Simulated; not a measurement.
# Polarisability and absorbance of two-dimensional NiSe2 (model structure)

Wanted: the polarisability per area and the absorbance of a NiSe2 (model structure) sheet. The structure is a model built here, which may or may not match a known phase.

Calculated with an electronic-structure code; DFT, PBE, plane-wave PAW, default files, scalar-relativistic, independent-particle optical response without local fields.

**1. The structure**

The cell holds 3 atoms: 2 Se and 1 Ni. Cell: a = 3.801 Å, b = 6.583 Å, c = 28.433 Å, α = 90.0°, β = 90.0°, γ = 30.0°. All S replaced by Se in a single layer of NiS2. Vacuum lies along c. The height across the vacuum is the one that the program set for its solve, not the one typed.

**2. Relaxation**

The structure was built or cut out here, so it is relaxed before any spectrum is computed.

This step: DFT, PBE, plane-wave PAW, default files, scalar-relativistic, relaxation.

Input file input.yaml:

```yaml
crystal:
  lattice:
    - [3.80050652, 0.0, 0.0]
    - [5.70075977, 3.29133519, 0.0]
    - [0.0, 0.0, 18.1434411]
  atoms:
    - { symbol: Se, position: [0.0, 0.33333333, 0.56384437] }
    - { symbol: Se, position: [0.0, 0.33333333, 0.43615563] }
    - { symbol: Ni, position: [0.0, 0.0, 0.5], spin: 1.0 }
  periodic: [true, true, false]
magnetization:
  spin_polarized: true
kpoints:
  mp_grid: { grid: [14, 14, 1] }
scf:
  occupations: { method: fermi_dirac, width: 0.05 }
hamiltonian:
  xc: pbe
  pseudopotentials: { kind: paw }
output:
  forces: true
  stress: true
relax:
  f_tol: 0.02
  max_steps: 50
  cell: {}
```

Run with:

```console
dft run input.yaml --threads 4 --pin off --max-ram 8192MiB --backend cpu --events-out ev --progress --plain --runs-dir out
```

Numbers of over 12 decimals in the logs are rounded to 6 here.

The log of the run:

```text
Warning: crystal.periodic: the lattice vector that does not repeat stood 0.000° off the slab's normal, 18.143 Å along it as the deck builds it. The run solves the slab on a vector along the normal, 28.433 Å long, with every atom where it was (on the deck's vector they left 15.83 Å outside them, and the widest stretch free of ions among them is 1.16 Å). A fractional position that the run reports is one of the run's ce [...]
Warning: the atoms were moved onto the symmetric positions of the space group found under crystal.symmetry.tolerance 1.0e-5 (fractional; no operation is sought that the atoms, as they stand in a round, miss by more than twice it, and no atom is moved by as much as it), and the run uses the moved positions. Before a round's move an operation carried an atom to 2.53e-8 Å from where it should land, the largest such dist [...]
crystal.periodic: the lattice vector that does not repeat stood 0.000° off the slab's normal, 18.143 Å along it as the deck builds it. The run solves the slab on a vector along the normal, 28.433 Å long, with every atom where it was (on the deck's vector they left 15.83 Å outside them, and the widest stretch free of ions among them is 1.16 Å). A fractional position that the run reports is one of the run's cell, which [...]
Engine: dft, x86_64-unknown-linux-gnu
Pseudopotentials: kind: paw
Pseudopotential: Se, paw, valence charge 16, recommended cutoff 420 eV (normal), Se.paw
Pseudopotential: Ni, paw, valence charge 18, recommended cutoff 420 eV (normal), Ni.paw
Functional definition: PBE
  parameter kappa = 0.804
  parameter beta = 0.066725
  exchange = pbe_x(kappa = kappa, mu = beta*pi^2/3)
  correlation = pbe_c(beta = beta)
Crystal: 3 atoms, lattice volume = 355.666 Å³
Basis set: ecut = 420 eV, 6923 PW (Γ), exchange–correlation on 54×90×384 points (8 copies of the dense FFT grid, shifted against one another)
Bands: 31, of which v1, the nominal top of the filled ones, is band 25 counted from 1 (24 counted from 0)
Symmetry: 12 space group operations
Space group: P-6m2 (ITA 187), of the structure as read, at distance tolerance 7.1e-5 Å
Magnetic group: BNS 187.209 (UNI 1439), of the structure as read, at distance tolerance 7.1e-5 Å
k-points: 24 of 196 (time reversal used)
Non-local potential: Se, projectors of the file, l = 0: 2, l = 1: 2, l = 2: 3, l = 3: 1
Non-local potential: Ni, projectors of the file, l = 0: 3, l = 1: 2, l = 2: 3, l = 3: 1
PAW form: soft (Blöchl's): semilocal exchange-correlation on the pseudo side does not see the compensation charge
PAW one-centre angular grid: Se, 590 points (default); XC on 64 Gauss nodes
PAW one-centre angular grid: Ni, 590 points (default); XC on 64 Gauss nodes
Initial density: superposition of atomic densities (neutral atoms: chi_scale 0, normalization atom)
Starting moments: Σ|m| = 1 μB on 1 of 3 sites
Initial wavefunctions: pseudopotential atomic-orbital guess
Functional: x = pbe(κ = 0.804, μ = 0.219515), c = pbe(β = 0.066725)
SCF iter   1: F=—  HF=-16775.596071 eV  |F-HF|=—  |Δ(HF+E_count)|=         —  Δρ=1.91e-2 (↑6.44e-3 ↓1.91e-2)  dr2=2.01e0  dr2_m=1.83e-1  M=0.543 μB ∫|m|=0.722 μB  β_m=0.30  ethr=3.10e-3  ⟨swp⟩=14.0  Hψ=9290  notcnv=0
Mixer restart at iter 1: flushing history
preconditioner: auto → LDOS  [metal: Δε(μ)=0.004 eV  Ē_g=8.903 eV  σ=0.050 eV  W_gap=0.02  n_scr=46 (ndim 8)  ℏωp=9.2 eV  f_vac=0.787  D(μ)=2.34/eV (n_scr^D=8)]
spin=Collinear: LDOS preconditioning applied to the charge; magnetization (m = ρ↑ − ρ↓) channel mixes plain (no charge-response kernel on spin).
SCF iter   2: F=—  HF=-16776.514774 eV  |F-HF|=—  |Δ(HF+E_count)|=   9.19e-1  Δρ=1.24e-2 (↑4.59e-3 ↓1.24e-2)  dr2=5.83e-1  dr2_m=1.37e-1  M=0.500 μB ∫|m|=0.687 μB  β_m=0.54  ethr=3.10e-3  ⟨swp⟩=3.0  Hψ=2503  notcnv=0  defer=31
SCF iter   3: F=—  HF=-16777.724713 eV  |F-HF|=—  |Δ(HF+E_count)|=    1.21e0  Δρ=7.17e-3 (↑3.98e-3 ↓7.17e-3)  dr2=4.07e-2  dr2_m=9.67e-2  M=0.334 μB ∫|m|=0.516 μB  β_m=0.77  ethr=1.17e-3  ⟨swp⟩=4.9  Hψ=3590  notcnv=0  defer=32
SCF iter   4: F=—  HF=-16777.954287 eV  |F-HF|=—  |Δ(HF+E_count)|=         —  Δρ=7.81e-3 (↑7.81e-3 ↓4.05e-3)  dr2=3.27e-2  dr2_m=1.12e-1  M=0.088 μB ∫|m|=0.179 μB  β_m=0.77  ethr=8.13e-5  ⟨swp⟩=4.1  Hψ=4158  notcnv=0  defer=26
SCF iter   5: F=—  HF=-16777.930218 eV  |F-HF|=—  |Δ(HF+E_count)|=   2.41e-2  Δρ=1.54e-3 (↑1.54e-3 ↓1.40e-3)  dr2=8.97e-3  dr2_m=5.77e-3  M=0.041 μB ∫|m|=0.081 μB  β_m=0.87  ethr=6.54e-5  ⟨swp⟩=2.6  Hψ=2714  notcnv=0  defer=26
SCF iter   6: F=—  HF=-16777.950589 eV  |F-HF|=—  |Δ(HF+E_count)|=   2.04e-2  Δρ=1.59e-3 (↑1.59e-3 ↓6.89e-4)  dr2=1.06e-2  dr2_m=3.17e-3  M=0.022 μB ∫|m|=0.040 μB  β_m=0.71  ethr=1.79e-5  ⟨swp⟩=3.1  Hψ=3508  notcnv=0  defer=25
SCF iter   7: F=—  HF=-16777.947325 eV  |F-HF|=—  |Δ(HF+E_count)|=   3.26e-3  Δρ=5.98e-4 (↑3.71e-4 ↓5.98e-4)  dr2=2.09e-4  dr2_m=7.03e-4  M=0.013 μB ∫|m|=0.023 μB  β_m=0.75  ethr=1.79e-5  ⟨swp⟩=2.9  Hψ=3042  notcnv=0  defer=24
SCF iter   8: F=—  HF=-16777.947333 eV  |F-HF|=—  |Δ(HF+E_count)|=   8.35e-6  Δρ=7.68e-5 (↑6.16e-5 ↓7.68e-5)  dr2=3.08e-5  dr2_m=3.68e-6  M=0.002 μB ∫|m|=0.004 μB  β_m=0.74  ethr=4.19e-7  ⟨swp⟩=3.1  Hψ=2981  notcnv=0  defer=24
SCF iter   9: F=—  HF=-16777.947366 eV  |F-HF|=—  |Δ(HF+E_count)|=   3.27e-5  Δρ=2.89e-5 (↑2.66e-5 ↓2.89e-5)  dr2=2.97e-7  dr2_m=2.27e-6  M=0.000 μB ∫|m|=0.001 μB  β_m=0.87  ethr=6.15e-8  ⟨swp⟩=2.9  Hψ=2640  notcnv=0  defer=24
SCF iter  10: F=—  HF=-16777.947370 eV  |F-HF|=—  |Δ(HF+E_count)|=   3.81e-6  Δρ=7.39e-6 (↑7.39e-6 ↓5.54e-6)  dr2=2.18e-8  dr2_m=1.25e-7  M=0.000 μB ∫|m|=0.000 μB  β_m=0.87  ethr=5.95e-10  ⟨swp⟩=3.6  Hψ=3523  notcnv=0  defer=24
SCF iter  11: F=—  HF=-16777.947370 eV  |F-HF|=—  |Δ(HF+E_count)|=   7.24e-8  Δρ=3.86e-6 (↑3.86e-6 ↓2.91e-6)  dr2=2.30e-9  dr2_m=3.65e-8  M=0.000 μB ∫|m|=0.000 μB  β_m=0.94  ethr=4.36e-11  ⟨swp⟩=3.5  Hψ=3130  notcnv=0  defer=24
SCF iter  12: F=—  HF=-16777.947370 eV  |F-HF|=—  |Δ(HF+E_count)|=   2.35e-8  Δρ=4.62e-7 (↑1.79e-7 ↓4.62e-7)  dr2=7.57e-10  dr2_m=2.49e-10  M=0.000 μB ∫|m|=0.000 μB  β_m=0.88  ethr=4.61e-12  ⟨swp⟩=3.0  Hψ=3110  notcnv=0  defer=24
SCF iter  13: F=-16777.947370 eV  HF=-16777.947370 eV  |F-HF|=3.67e-10  |Δ(HF+E_count)|=   2.66e-9  Δρ=1.33e-7 (↑1.33e-7 ↓1.20e-7)  dr2=1.25e-10  dr2_m=1.56e-12  M=-0.000 μB ∫|m|=0.000 μB  ethr=1.51e-12  ⟨swp⟩=1.6  Hψ=4662  notcnv=0
[...]
relax step   5: F+E_penalty+E_count = -16778.13140600 eV  Δ(F+E_penalty+E_count) = -4.159e-3 eV  max|allowed force component| = 1.288e-2 eV/Å  Δτ_max = 0.0202 Å  P = -0.072 N/m  Ω = 306.401 Å³  energy of the carried Pulay correction = +1.253e-3 eV  fix = [c, alpha, beta]  reactions: c -0.000 N/m  (9 SCF iters, dr2 threshold 2.81e-7 eV, accepted)
[...]
relax step   6: F+E_penalty+E_count = -16778.13159634 eV  Δ(F+E_penalty+E_count) = -1.903e-4 eV  max|allowed force component| = 2.134e-3 eV/Å  Δτ_max = 0.0055 Å  P = +0.018 N/m  Ω = 304.896 Å³  energy of the carried Pulay correction = +1.294e-3 eV  fix = [c, alpha, beta]  reactions: c +0.000 N/m  (9 SCF iters, dr2 threshold 8.44e-9 eV, accepted)
Basis set: ecut = 420 eV, 5909 PW (Γ), exchange–correlation on 48×90×384 points (8 copies of the dense FFT grid, shifted against one another)
Initial wavefunctions: pseudopotential atomic-orbital guess (no wavefunctions were taken with the density)
iter 1 solved again at ethr=6.09e-7 eV; its pass at ethr=3.10e-3 eV (dr2=3.05e-4 eV) is discarded
SCF iter   1: F=—  HF=-16778.130035 eV  |F-HF|=—  |Δ(HF+E_count)|=         —  Δρ=1.11e-4 (↑1.11e-4 ↓1.11e-4)  dr2=1.32e-4  dr2_m=1.48e-11  M=0.000 μB ∫|m|=0.000 μB  β_m=0.65  ethr=6.09e-7  ⟨swp⟩=5.2  Hψ=13732  notcnv=0
preconditioner: auto → LDOS  [metal: Δε(μ)=0.088 eV  Ē_g=8.980 eV  σ=0.050 eV  W_gap=0.41  n_scr=14 (ndim 8)  ℏωp=10.0 eV  f_vac=0.780  D(μ)=2.48/eV (n_scr^D=10)]
spin=Collinear: LDOS preconditioning applied to the charge; magnetization (m = ρ↑ − ρ↓) channel mixes plain (no charge-response kernel on spin).
SCF iter   2: F=—  HF=-16778.130086 eV  |F-HF|=—  |Δ(HF+E_count)|=   5.16e-5  Δρ=1.39e-4 (↑1.39e-4 ↓1.39e-4)  dr2=1.67e-4  dr2_m=8.44e-12  M=0.000 μB ∫|m|=0.000 μB  β_m=0.49  ethr=2.64e-7  ⟨swp⟩=2.6  Hψ=2960  notcnv=0
SCF iter   3: F=—  HF=-16778.130048 eV  |F-HF|=—  |Δ(HF+E_count)|=   3.80e-5  Δρ=4.35e-5 (↑4.35e-5 ↓4.34e-5)  dr2=2.40e-5  dr2_m=5.46e-12  M=0.000 μB ∫|m|=0.000 μB  β_m=0.61  ethr=2.64e-7  ⟨swp⟩=2.3  Hψ=1876  notcnv=0
SCF iter   4: F=—  HF=-16778.130066 eV  |F-HF|=—  |Δ(HF+E_count)|=   1.76e-5  Δρ=1.59e-5 (↑1.59e-5 ↓1.58e-5)  dr2=1.96e-6  dr2_m=2.43e-12  M=0.000 μB ∫|m|=0.000 μB  β_m=0.62  ethr=4.79e-8  ⟨swp⟩=2.2  Hψ=2076  notcnv=0
SCF iter   5: F=—  HF=-16778.130073 eV  |F-HF|=—  |Δ(HF+E_count)|=   6.77e-6  Δρ=4.86e-6 (↑4.83e-6 ↓4.86e-6)  dr2=1.60e-7  dr2_m=1.23e-12  M=0.000 μB ∫|m|=0.000 μB  β_m=0.56  ethr=3.91e-9  ⟨swp⟩=3.0  Hψ=2490  notcnv=0
SCF iter   6: F=—  HF=-16778.130075 eV  |F-HF|=—  |Δ(HF+E_count)|=   2.43e-6  Δρ=2.16e-6 (↑2.12e-6 ↓2.16e-6)  dr2=3.00e-8  dr2_m=1.30e-12  M=0.000 μB ∫|m|=0.000 μB  β_m=0.58  ethr=3.20e-10  ⟨swp⟩=2.7  Hψ=2136  notcnv=0
SCF iter   7: F=—  HF=-16778.130076 eV  |F-HF|=—  |Δ(HF+E_count)|=   7.03e-7  Δρ=1.10e-6 (↑1.09e-6 ↓1.10e-6)  dr2=9.06e-9  dr2_m=2.68e-13  M=0.000 μB ∫|m|=0.000 μB  β_m=0.41  ethr=6.00e-11  ⟨swp⟩=2.9  Hψ=2316  notcnv=0
SCF iter   8: F=—  HF=-16778.130076 eV  |F-HF|=—  |Δ(HF+E_count)|=   1.45e-8  Δρ=1.50e-7 (↑1.50e-7 ↓1.43e-7)  dr2=1.95e-10  dr2_m=1.51e-13  M=0.000 μB ∫|m|=0.000 μB  β_m=0.70  ethr=1.81e-11  ⟨swp⟩=2.3  Hψ=2212  notcnv=0
SCF iter   9: F=—  HF=-16778.130076 eV  |F-HF|=—  |Δ(HF+E_count)|=   1.25e-8  Δρ=5.81e-8 (↑5.35e-8 ↓5.81e-8)  dr2=8.05e-11  dr2_m=2.78e-14  M=0.000 μB ∫|m|=0.000 μB  β_m=0.78  ethr=1.00e-12  ⟨swp⟩=3.0  Hψ=2548  notcnv=0
SCF iter  10: F=—  HF=-16778.130076 eV  |F-HF|=—  |Δ(HF+E_count)|=  2.76e-10  Δρ=3.35e-8 (↑3.06e-8 ↓3.35e-8)  dr2=9.44e-12  dr2_m=6.85e-15  M=0.000 μB ∫|m|=0.000 μB  β_m=0.62  ethr=1.00e-12  ⟨swp⟩=2.1  Hψ=1917  notcnv=0
SCF iter  11: F=-16778.130076 eV  HF=-16778.130076 eV  |F-HF|=8.73e-11  |Δ(HF+E_count)|=  1.31e-10  Δρ=7.54e-9 (↑7.08e-9 ↓7.54e-9)  dr2=6.22e-13  dr2_m=3.62e-16  M=0.000 μB ∫|m|=0.000 μB  ethr=1.00e-12  ⟨swp⟩=7.0  Hψ=8146  notcnv=0
the starting moments were not kept: the SCF closed with an absolute magnetisation of 7.0e-8 μB, where they sum to 1 μB in size (1 site). That is at most 0.1 of that sum. Measured as dr2_m measures the in/out step, that magnetisation stands 5.7e-15 eV from none, at or under the dr2_threshold of 2.0e-11 eV: it is no larger than a step whose dr2_m would equal this threshold.
SCF 7 converged in 11 iterations: F = -16778.130076 eV  dr2 = 6.22e-13
relax step   7: F+E_penalty+E_count = -16778.13007603 eV  Δ(F+E_penalty+E_count) = +1.520e-3 eV  max|allowed force component| = 1.899e-3 eV/Å  Δτ_max = 0.0000 Å  P = +0.019 N/m  Ω = 304.896 Å³  fix = [c, alpha, beta]  reactions: c +0.000 N/m  stress off target by 1.90e-2 N/m on what of the cell is left free  SCF on the basis re-selected at this cell (its energy is not comparable with the rows above)  (11 SCF iters)
basis re-selected at this cell: Δ(F+E_penalty+E_count) = +1.520e-3 eV, ΔP = +0.001 N/m vs the last step (what re-selecting the basis moved, of the pressure what is left beyond the Pulay correction that the steps carried, after the strain that the cell walked since its last selection, with what the two solves' SCF thresholds leave and, on support functions, any second-order correction that the steps lacked; it is no measure of the basis error at this ecutwfc). The dense FFT grid was sized anew with the basis: this SCF ran on 24×45×192 points, the steps before it on 27×45×192, so part of this shift can come from that change (see relax.cell in the input reference). [rest of the remark cut]
SCF converged after 11 iterations
Magnetization: 0.0000 μB (25.0000 up, 25.0000 down)
Absolute magnetization: 0.0000 μB (∫|ρ↑−ρ↓|, with the PAW one-centre terms)
Spin contamination: 0.0000 ħ² per cell (⟨S²⟩ above its minimum at these occupations)
Per-site moments (μB) at R_I (Å): [(3.994477335635833e-9, 0.995232), (3.994477288793526e-9, 0.995232), (4.1669905043098e-8, 0.995232)]
Free energy (F): -16778.130076 eV
Harris-Foulkes:  -16778.130076 eV  (|F-HF|=8.73e-11)
Internal energy: -16778.109439 eV  (E = F + TS)
E sigma→0 (E₀):  -16778.119757 eV
Entropy (-TS):   -0.020637 eV (-6.879 meV/atom)
Fermi energy:    -4.326328 eV
--- Per-component energies (eV) ---
  E_band       = -1891.230947
  E_kinetic    = 517.984020
  E_local      = -131378.420258  (includes V_loc(G=0)·N_el)
  E_nonlocal   = -549.810909
  E_hartree    = 64959.219509
  E_xc         = -291.680660
  E_vxc        = -303.679494  (∫ρ·V_xc dr)
  E_paw        = -5456.905636  (= ΣΔE_a)
  E_vpaw       = -95.742720  (= ΣTr[D̂ρ^β])
  E_aug_tail   = -0.000651  (compensation charges beyond the density's cutoff)
  E_ewald      = 55421.505146
  E_smearing   = -0.020637  (= −TS)
  E_closure    = 0.000000  (closes the sum)
  Σ components = -16778.130076   (vs F -16778.130076, Δ=0.00e0)
--- Forces (eV/Å), atoms counted from 1 ---
  atom   1  Se    -0.00000000    -0.00000000    -0.00189945
  atom   2  Se     0.00000000    -0.00000000     0.00189945
  atom   3  Ni     0.00000000    -0.00000000    -0.00000000
  max |Σ_I F_I| component: 1.13e-16 eV/Å
--- 2D stress c σ (N/m, compression-positive) ---
        0.019015       0.000000       0.000000
        0.000000       0.019015       0.000000
        0.000000       0.000000       0.000000
  P = ½ c Tr σ = 0.0190 N/m
--- Relaxed structure (6 steps of the walk, 6 accepted, 1 SCFs on fresh bases) ---
  F+E_penalty+E_count = -16778.13007603 eV   max|allowed force component| = 1.899e-3 eV/Å   (the final SCF, on the basis selected at the relaxed cell)
  cell:  # Å, volume = 304.8958 Å³
    - [3.518810, 5.345565156877404e-9, 0]
    - [5.278215, 3.047379, 0]
    - [0, 0, 28.433426]
  atoms:
    - { symbol: Se, position: [1.1102230246251565e-16, 0.333333, 0.364822] }
    - { symbol: Se, position: [1.1102230246251565e-16, 0.333333, 0.273280] }
    - { symbol: Ni, position: [0, -1.233581139391486e-16, 0.319051] }
```

Elapsed: 30 s, on 4 threads of AMD EPYC 9R45, shared host; peak memory 1 GiB.

With the open boundary the program solves in a cell lengthened to 28.4 Å along the normal; volumes below are of that cell.

Relaxation path:

| step | energy less that of the first step (eV) | largest force component (eV/Å) | volume (Å³) |
| --- | --- | --- | --- |
| 1 | 0.0000 | 0.7214 | 355.67 |
| 2 | -0.0844 | 0.3094 | 343.13 |
| 3 | -0.1406 | 0.7416 | 310.60 |
| 4 | -0.1799 | 0.0671 | 311.81 |
| 5 | -0.1840 | 0.0129 | 306.40 |
| 6 | -0.1842 | 0.0021 | 304.90 |
| 7* | -0.1827 | 0.0019 | 304.90 |

Relaxation steps marked * repeat the geometry before them on a plane-wave basis chosen anew for their cell, so energy and pressure can jump there.

The run keeps the 12 symmetry operations that it works with, so distortions that break them were not tested.

| cell as run | before | after | change |
| --- | --- | --- | --- |
| a (Å) | 3.801 | 3.519 | -7.4 % |
| b (Å) | 6.583 | 6.095 | -7.4 % |

The atoms that moved most (Å, along periodic axes as changes of fractional coordinates times the final cell, across vacuum about the mean position):

| atom | dx | dy | dz | length |
| --- | --- | --- | --- | --- |
| Se2 | 0.000 | 0.000 | -0.143 | 0.143 |
| Se1 | 0.000 | 0.000 | 0.143 | 0.143 |

Final coordinates:

```xyz
3
Lattice="3.5188 0.0000 0.0000 5.2782 3.0474 0.0000 0.0000 0.0000 28.4334" Properties=species:S:1:pos:R:3
Se    1.7594    1.0158   10.3731
Se    1.7594    1.0158    7.7703
Ni    0.0000    0.0000    9.0717
```

The relaxation ends with a largest force component of 0.0019 eV/Å. The starting moments have collapsed: the run ends non-magnetic.

(Continued in part 2 of 2.)

[Logs are printed without paths, hosts, clocks, repeated set-up lines and the standing remarks that a program may print on its own settings, such as how far it seeks lower states.]

[Hosts, paths, dates, database ids (printed as entryN), source tags and the programs' standing remarks are cut or masked in the printed files.]
